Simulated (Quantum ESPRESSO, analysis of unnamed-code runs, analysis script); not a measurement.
# AlN (P6_3mc):Y_Al, transition levels from a 72-atom cell (Quantum ESPRESSO)

Aim: transition levels and formation energies of Y_Al in AlN (P6_3mc), from a cell of 72 host atoms with 1 Al taken out and 1 Y put in.

Calculated with Quantum ESPRESSO 7.5; Quantum ESPRESSO plane-wave DFT, PBEsol, GBRV 1.5 PBEsol potentials.

**1. The structure**

The cell holds 72 atoms: 35 Al, 36 N and 1 Y. Cell: a = 9.345 Å, b = 9.345 Å, c = 9.978 Å, α = 90.0°, β = 90.0°, γ = 120.0°. It derives from AlN (space group P6_3mc). Nearest the centre at fractional (0.444, 0.556, 0.500): Y34 at 0.00 Å, N11 at 1.89 Å, N43 at 1.89 Å, N35 at 1.89 Å, N40 at 1.90 Å, Al9 at 3.08 Å, Al13 at 3.08 Å, Al41 at 3.08 Å.

As a file:

```
CELL_PARAMETERS angstrom
9.34497 0.00000 0.00000
-4.67248 8.09298 0.00000
0.00000 0.00000 9.97783
ATOMIC_POSITIONS crystal
Al 0.22222 0.11111 0.24956
Al 0.11111 0.22222 0.49956
N 0.22222 0.11111 0.44044
N 0.11111 0.22222 0.19044
Al 0.22222 0.11111 0.74956
Al 0.11111 0.22222 0.99956
N 0.22222 0.11111 0.94044
N 0.11111 0.22222 0.69044
Al 0.22222 0.44444 0.24956
Al 0.11111 0.55556 0.49956
N 0.22222 0.44444 0.44044
N 0.11111 0.55556 0.19044
Al 0.22222 0.44444 0.74956
Al 0.11111 0.55556 0.99956
N 0.22222 0.44444 0.94044
N 0.11111 0.55556 0.69044
Al 0.22222 0.77778 0.24956
Al 0.11111 0.88889 0.49956
N 0.22222 0.77778 0.44044
N 0.11111 0.88889 0.19044
Al 0.22222 0.77778 0.74956
Al 0.11111 0.88889 0.99956
N 0.22222 0.77778 0.94044
N 0.11111 0.88889 0.69044
Al 0.55556 0.11111 0.24956
Al 0.44444 0.22222 0.49956
N 0.55556 0.11111 0.44044
N 0.44444 0.22222 0.19044
Al 0.55556 0.11111 0.74956
Al 0.44444 0.22222 0.99956
N 0.55556 0.11111 0.94044
N 0.44444 0.22222 0.69044
Al 0.55556 0.44444 0.24956
Y 0.44444 0.55556 0.49956
N 0.55556 0.44444 0.44044
N 0.44444 0.55556 0.19044
Al 0.55556 0.44444 0.74956
Al 0.44444 0.55556 0.99956
N 0.55556 0.44444 0.94044
N 0.44444 0.55556 0.69044
Al 0.55556 0.77778 0.24956
Al 0.44444 0.88889 0.49956
N 0.55556 0.77778 0.44044
N 0.44444 0.88889 0.19044
Al 0.55556 0.77778 0.74956
Al 0.44444 0.88889 0.99956
N 0.55556 0.77778 0.94044
N 0.44444 0.88889 0.69044
Al 0.88889 0.11111 0.24956
Al 0.77778 0.22222 0.49956
N 0.88889 0.11111 0.44044
N 0.77778 0.22222 0.19044
Al 0.88889 0.11111 0.74956
Al 0.77778 0.22222 0.99956
N 0.88889 0.11111 0.94044
N 0.77778 0.22222 0.69044
Al 0.88889 0.44444 0.24956
Al 0.77778 0.55556 0.49956
N 0.88889 0.44444 0.44044
N 0.77778 0.55556 0.19044
Al 0.88889 0.44444 0.74956
Al 0.77778 0.55556 0.99956
N 0.88889 0.44444 0.94044
N 0.77778 0.55556 0.69044
Al 0.88889 0.77778 0.24956
Al 0.77778 0.88889 0.49956
N 0.88889 0.77778 0.44044
N 0.77778 0.88889 0.19044
Al 0.88889 0.77778 0.74956
Al 0.77778 0.88889 0.99956
N 0.88889 0.77778 0.94044
N 0.77778 0.88889 0.69044
```

Known beforehand: the electronic dielectric constant, (4.51, 4.51, 4.73) along x, y and z, and the static one, (8.19, 8.19, 9.69) along x, y and z, from a response run on this crystal (DFPT, PBEsol, ph.x of Quantum ESPRESSO) at that run's own cell.

The cell's shortest repeat is 9.3 Å.

**2. Quantum ESPRESSO: the charge states**

Each charge needs its own total energy at its own relaxed structure. These runs start from structures relaxed at a lower cutoff in the same cell. A uniform background keeps charged cells neutral.

Method: Quantum ESPRESSO plane-wave DFT, PBEsol, GBRV 1.5 PBEsol potentials. One state in full; the table below says how the others differ.

The input, pw.in:

```
&CONTROL
  calculation = 'relax'
  prefix = 'pwscf'
  outdir = './tmp'
  pseudo_dir = './pseudo'
  tprnfor = .true.
  disk_io = 'low'
  nstep = 70
  forc_conv_thr = 0.00097
  etot_conv_thr = 0.0001
/
&SYSTEM
  ibrav = 0
  nat = 72
  ntyp = 3
  ecutwfc = 40
  ecutrho = 324
  nbnd = 153
  occupations = 'fixed'
  nspin = 2
  starting_magnetization(1) = 0.1667
  starting_magnetization(2) = 0.1
  starting_magnetization(3) = 0.0455
  tot_magnetization = 1
  tot_charge = -1
  nosym = .true.
/
&ELECTRONS
  conv_thr = 7d-08
  electron_maxstep = 100
  mixing_beta = 0.3
/
&IONS
  ion_dynamics = 'bfgs'
/
ATOMIC_SPECIES
Al    26.9815 al_pbesol_v1.uspp.F.UPF
N     14.0070 n_pbesol_v1.2.uspp.F.UPF
Y     88.9058 y_pbesol_v1.4.uspp.F.UPF
CELL_PARAMETERS angstrom
   9.3449669907   -0.0000000009    0.0000000000
  -4.6724836458    8.0929788935    0.0000000000
   0.0000000000    0.0000000000    9.9778323650
ATOMIC_POSITIONS crystal
Al     0.2221002089    0.1107276309    0.2500876490
Al     0.1041592275    0.2179991416    0.4998028723
[... 8 atom lines left out ...]
N      0.1886527440    0.4282942791    0.4307116074
[... 1 atom line left out ...]
Al     0.2195945056    0.4425313682    0.7568640130
[... 12 atom lines left out ...]
Al     0.4453187408    0.2196764079    0.4989292287
[... 7 atom lines left out ...]
Y      0.4492197535    0.5592479384    0.4930060110
N      0.5670553874    0.4260032883    0.4252235976
N      0.4435246813    0.5553581946    0.1948737722
Al     0.5580173556    0.4450313832    0.7559569784
[... 2 atom lines left out ...]
N      0.4425279339    0.5538321652    0.7174450214
[... 2 atom lines left out ...]
N      0.5683342524    0.8112110294    0.4246596491
[... 1 atom line left out ...]
Al     0.5591002185    0.7789347637    0.7554848541
[... 12 atom lines left out ...]
Al     0.7741109571    0.5603666306    0.5024332019
[... 7 atom lines left out ...]
Al     0.7741166355    0.8811505512    0.5031234813
[... 5 atom lines left out ...]
N      0.7812924752    0.8919338073    0.6960607589
K_POINTS crystal
1
0.25 0.25 0.25 1.0
```

The input, pp_potential.in:

```
&INPUTPP
  prefix = 'pwscf'
  outdir = './tmp'
  filplot = 'potential.dat'
  plot_num = 11
/
&PLOT
  nfile = 1
  filepp(1) = 'potential.dat'
  iflag = 3
  output_format = 6
  fileout = 'potential.cube'
/
```

Launch:

```bash
$ OMP_NUM_THREADS=1 mpirun -n 4 pw.x -in pw.in > pw.out
$ OMP_NUM_THREADS=1 mpirun -n 4 pp.x -in pp_potential.in > pp_potential.out
```

What it wrote:

```text
[shortened: banners, details of potentials and solvers, and blank lines are left out]
     Message from routine setup:
     the system is metallic, specify occupations
     one sub-group per band group will be used
     scalapack distributed-memory algorithm (size of sub-group:  2*  2 procs)
     bravais-lattice index     =            0
     lattice parameter (alat)  =      17.6594  a.u.
     unit-cell volume          =    5092.3587 (a.u.)^3
     number of atoms/cell      =           72
     number of atomic types    =            3
     number of electrons       =       297.00 (up: 149.00, down: 148.00)
     number of Kohn-Sham states=          153
     kinetic-energy cutoff     =      40.0000  Ry
     charge density cutoff     =     324.0000  Ry
     scf convergence threshold =      7.0E-08
     mixing beta               =       0.3000
     number of iterations used =            8  plain     mixing
     energy convergence thresh.=      1.0E-04
     force convergence thresh. =      9.7E-04
     Exchange-correlation= SLA  PW   PSX  PSC
                           (   1   4  10   8   0   0   0)
     nstep                     =           70
     crystal axes: (cart. coord. in units of alat)
               a(1) = (   1.000000  -0.000000   0.000000 )
               a(2) = (  -0.500000   0.866025   0.000000 )
               a(3) = (   0.000000   0.000000   1.067723 )
     PseudoPot. # 1 for Al read from file:
     al_pbesol_v1.uspp.F.UPF
     Pseudo is Ultrasoft + core correction, Zval =  3.0
[...]
PseudoPot. # 2 for N  read from file:
     n_pbesol_v1.2.uspp.F.UPF
     Pseudo is Ultrasoft + core correction, Zval =  5.0
[...]
number of scf cycles    =   1
     number of bfgs steps    =   0
     energy             new  =   -1056.0630745301 Ry
     new trust radius        =       0.0019200395 bohr
[...]
ATOMIC_POSITIONS (crystal)
Al               0.2220853235        0.1107105422        0.2500816204
[...]
Self-consistent Calculation
     iteration #  1     ecut=    40.00 Ry     beta= 0.30
     total energy              =   -1056.06310691 Ry
     estimated scf accuracy    <       0.00000824 Ry
     total magnetization       =     1.00 Bohr mag/cell
[...]
iteration #  4     ecut=    40.00 Ry     beta= 0.30
[...]
k = 0.2500 0.4330 0.2341 ( 21770 PWs)   bands (ev):
   -31.5006 -12.1781 -12.0919 -12.0001  -7.6629  -7.3623  -7.2900  -7.1723
[...]
k = 0.2500 0.4330 0.2341 ( 21770 PWs)   bands (ev):
   -31.4147 -12.1143 -12.0137 -11.8357  -7.6559  -7.3566  -7.2828  -7.1629
[...]
highest occupied, lowest unoccupied level (ev):    11.5605   12.1526
!    total energy              =   -1056.06310750 Ry
     estimated scf accuracy    <       0.00000003 Ry
[...]
total magnetization       =     1.00 Bohr mag/cell
     absolute magnetization    =     1.06 Bohr mag/cell
     convergence has been achieved in   4 iterations
     Forces acting on atoms (cartesian axes, Ry/au):
     atom    1 type  1   force =    -0.00003687   -0.00011575   -0.00026337
[...]
Total force =     0.004295     Total SCF correction =     0.000251
[...]
bfgs converged in   2 scf cycles and   1 bfgs steps
[...]
End of BFGS Geometry Optimization
     Final energy             =   -1056.0631074955 Ry
[...]
ATOMIC_POSITIONS (crystal)
Al               0.2220853235        0.1107105422        0.2500816204
[...]
JOB DONE.
```

It took 3.6 min on 4 MPI ranks of Arm Neoverse V1, shared host; peak memory 2.4 GiB.

The runs, on 4 MPI ranks of Arm Neoverse V1, shared host:

```
charge  moment held (μB)                k-points  occupations    outcome  force calls  largest force component (eV/Å)     time
     0           no spin  one point at (¼, ¼, ¼)        fixed  converged            1                           0.020     76 s
    −1                 1  one point at (¼, ¼, ¼)        fixed  converged            2                           0.024  3.6 min
    +1                 1  one point at (¼, ¼, ¼)        fixed  converged            2                           0.022  3.9 min
```

**3. Corrections and levels**

A charged cell interacts with its periodic copies and the background. The energy of a point charge, screened by the host's static dielectric constant, removes the leading part. The potential at far atoms (Gaussian weight of 0.7 Å), less the host's and less the model's, gives a shift, which enters times the charge.

The host is the defect-free supercell at the same k-points; band edges come from the unit cell, dense mesh. Chemical potentials: Al (fcc), N (N2 molecule) and Y (hcp), in the same program.

Quantum ESPRESSO, by state, in eV:

```
charge  moment (μB)  energy over the host, electrons at the valence top  point-charge term  shift at far sites  its spread  correction
     0            0                                            -1168.47              0.000               0.217       0.046       0.000
    −1            1                                            -1163.61              0.261               0.267       0.079      -0.006
    +1            1                                            -1168.78              0.261               0.181       0.060       0.442
```

Potentials at atomic sites for charge −1, some of the atoms:

```csv
atom,"distance from the model charge, at the starting site (Å)",potential less the host's (eV),point-charge model (eV)
N35,2.172,0.112,0.253
Al58,3.058,0.575,0.059
Al13,3.147,0.187,0.060
Al10,3.174,0.306,0.044
N16,3.642,0.198,-0.008
N72,3.706,0.263,-0.014
Al69,4.382,0.198,-0.064
N68,4.427,0.196,-0.067
N27,4.784,0.128,-0.046
Al57,5.339,0.266,-0.085
Al29,5.366,0.123,-0.086
N71,5.683,0.130,-0.112
Al14,5.882,0.128,-0.104
N20,6.219,0.199,-0.110
Al22,7.337,0.130,-0.130
```

Levels between the charges obtained, the lowest state of each, in eV from the valence top:

| level | corrected | uncorrected |
| --- | --- | --- |
| (+1/0) | -0.133 | 0.309 |
| (0/−1) | 4.855 | 4.861 |

Limit set by the element alone; other compounds of these elements are not counted. Chemical potentials from the elements' reference states: Al 0.00 eV, N -2.98 eV, Y 0.00 eV. Formation energy by charge state (Al-rich; gap 4.08 eV):

| charge | at valence top (eV) | at conduction bottom (eV) | correction included (eV) |
| --- | --- | --- | --- |
| +1 | 1.63 | 5.71 | 0.44 |
| 0 | 1.50 | 1.50 | 0.00 |
| −1 | 6.35 | 2.28 | -0.01 |

| Fermi level (eV) | lowest formation energy (eV) |
| --- | --- |
| 0.00 | 1.50 |
| 0.37 | 1.50 |
| 0.74 | 1.50 |
| 1.11 | 1.50 |
| 1.48 | 1.50 |
| 1.85 | 1.50 |
| 2.22 | 1.50 |
| 2.59 | 1.50 |
| 2.96 | 1.50 |
| 3.33 | 1.50 |
| 3.71 | 1.50 |
| 4.08 | 1.50 |

Limit set by the element alone; other compounds of these elements are not counted. Chemical potentials from the elements' reference states: N 0.00 eV, Al -2.98 eV, Y 0.00 eV. Formation energy by charge state (N-rich; gap 4.08 eV):

| charge | at valence top (eV) | at conduction bottom (eV) | correction included (eV) |
| --- | --- | --- | --- |
| +1 | -1.35 | 2.72 | 0.44 |
| 0 | -1.49 | -1.49 | 0.00 |
| −1 | 3.37 | -0.71 | -0.01 |

```json
{"Fermi level (eV)": "0.00", "lowest formation energy (eV)": "-1.49"}
{"Fermi level (eV)": "0.37", "lowest formation energy (eV)": "-1.49"}
{"Fermi level (eV)": "0.74", "lowest formation energy (eV)": "-1.49"}
{"Fermi level (eV)": "1.11", "lowest formation energy (eV)": "-1.49"}
{"Fermi level (eV)": "1.48", "lowest formation energy (eV)": "-1.49"}
{"Fermi level (eV)": "1.85", "lowest formation energy (eV)": "-1.49"}
{"Fermi level (eV)": "2.22", "lowest formation energy (eV)": "-1.49"}
{"Fermi level (eV)": "2.59", "lowest formation energy (eV)": "-1.49"}
{"Fermi level (eV)": "2.96", "lowest formation energy (eV)": "-1.49"}
{"Fermi level (eV)": "3.33", "lowest formation energy (eV)": "-1.49"}
{"Fermi level (eV)": "3.71", "lowest formation energy (eV)": "-1.49"}
{"Fermi level (eV)": "4.08", "lowest formation energy (eV)": "-1.49"}
```

**4. What came out**

```yaml
gap_of_the_host: 4.08 eV
formation_energy_at_charge_0_fermi_level_at_the_valence_top_the_exchanged_atoms_from_their_elements: 1.50 eV
```

In words: With Quantum ESPRESSO, Y_Al has no stable level inside the gap between charges −1 and +1 (the lowest state changes at (+1/0) -0.13 and (0/−1) 4.85 eV), in a gap of 4.08 eV. The largest correction, 0.442 eV at charge +1, is 0.261 eV from the point charge and 0.181 eV from the shift. Of the steps between neighbouring charges, (+1/0) (-0.13 eV) and (0/−1) (4.85 eV) lie outside the gap. Where such a step puts a carrier into a host band, it costs more at these k-points than at the band edge (no band-filling term is applied), and its value means little; where the carrier stays bound, the too small gap or a large relaxation puts the step outside. At this k-point the host supercell misses the unit cell's energy on a dense mesh by 0.016 eV an atom, so the levels may move on a mesh. At charge +1 the lowest empty level stands within 0.1 eV of the host's valence top or under it, so that hole isn't clearly bound. Under N-rich conditions the lowest formation energy of the charges run is negative for Fermi levels from 0.00 to 4.08 eV. The foreign element is taken from its own standard phase; compounds that it forms with the host's elements would lower its chemical potential, for oxides and fluorides by several eV, and raise these energies as much. Where the chemical potentials rest on the N2 molecule, as in the limit rich in that element, it is taken at 0 K, with no correction of the binding and no zero-point energy. Keep in mind: one k-point off the zone centre stands for the whole zone; PBEsol makes the gap too small and tends to spread out bound carriers.

[Logs are printed without paths, hosts, clocks, repeated set-up lines and the standing remarks that a program may print on its own settings, such as how far it seeks lower states.]

[Hosts, paths, dates, database ids (printed as entryN), source tags and the programs' standing remarks are cut or masked in the printed files.]

[Where a table of states has a column of steps, it counts the stored structures, which are thinned; the runs took as many ionic steps or more.]

[For some hosts the program warned that the k-mesh of the response run may be too coarse for force constants and the static dielectric constant; such warnings are not shown here.]
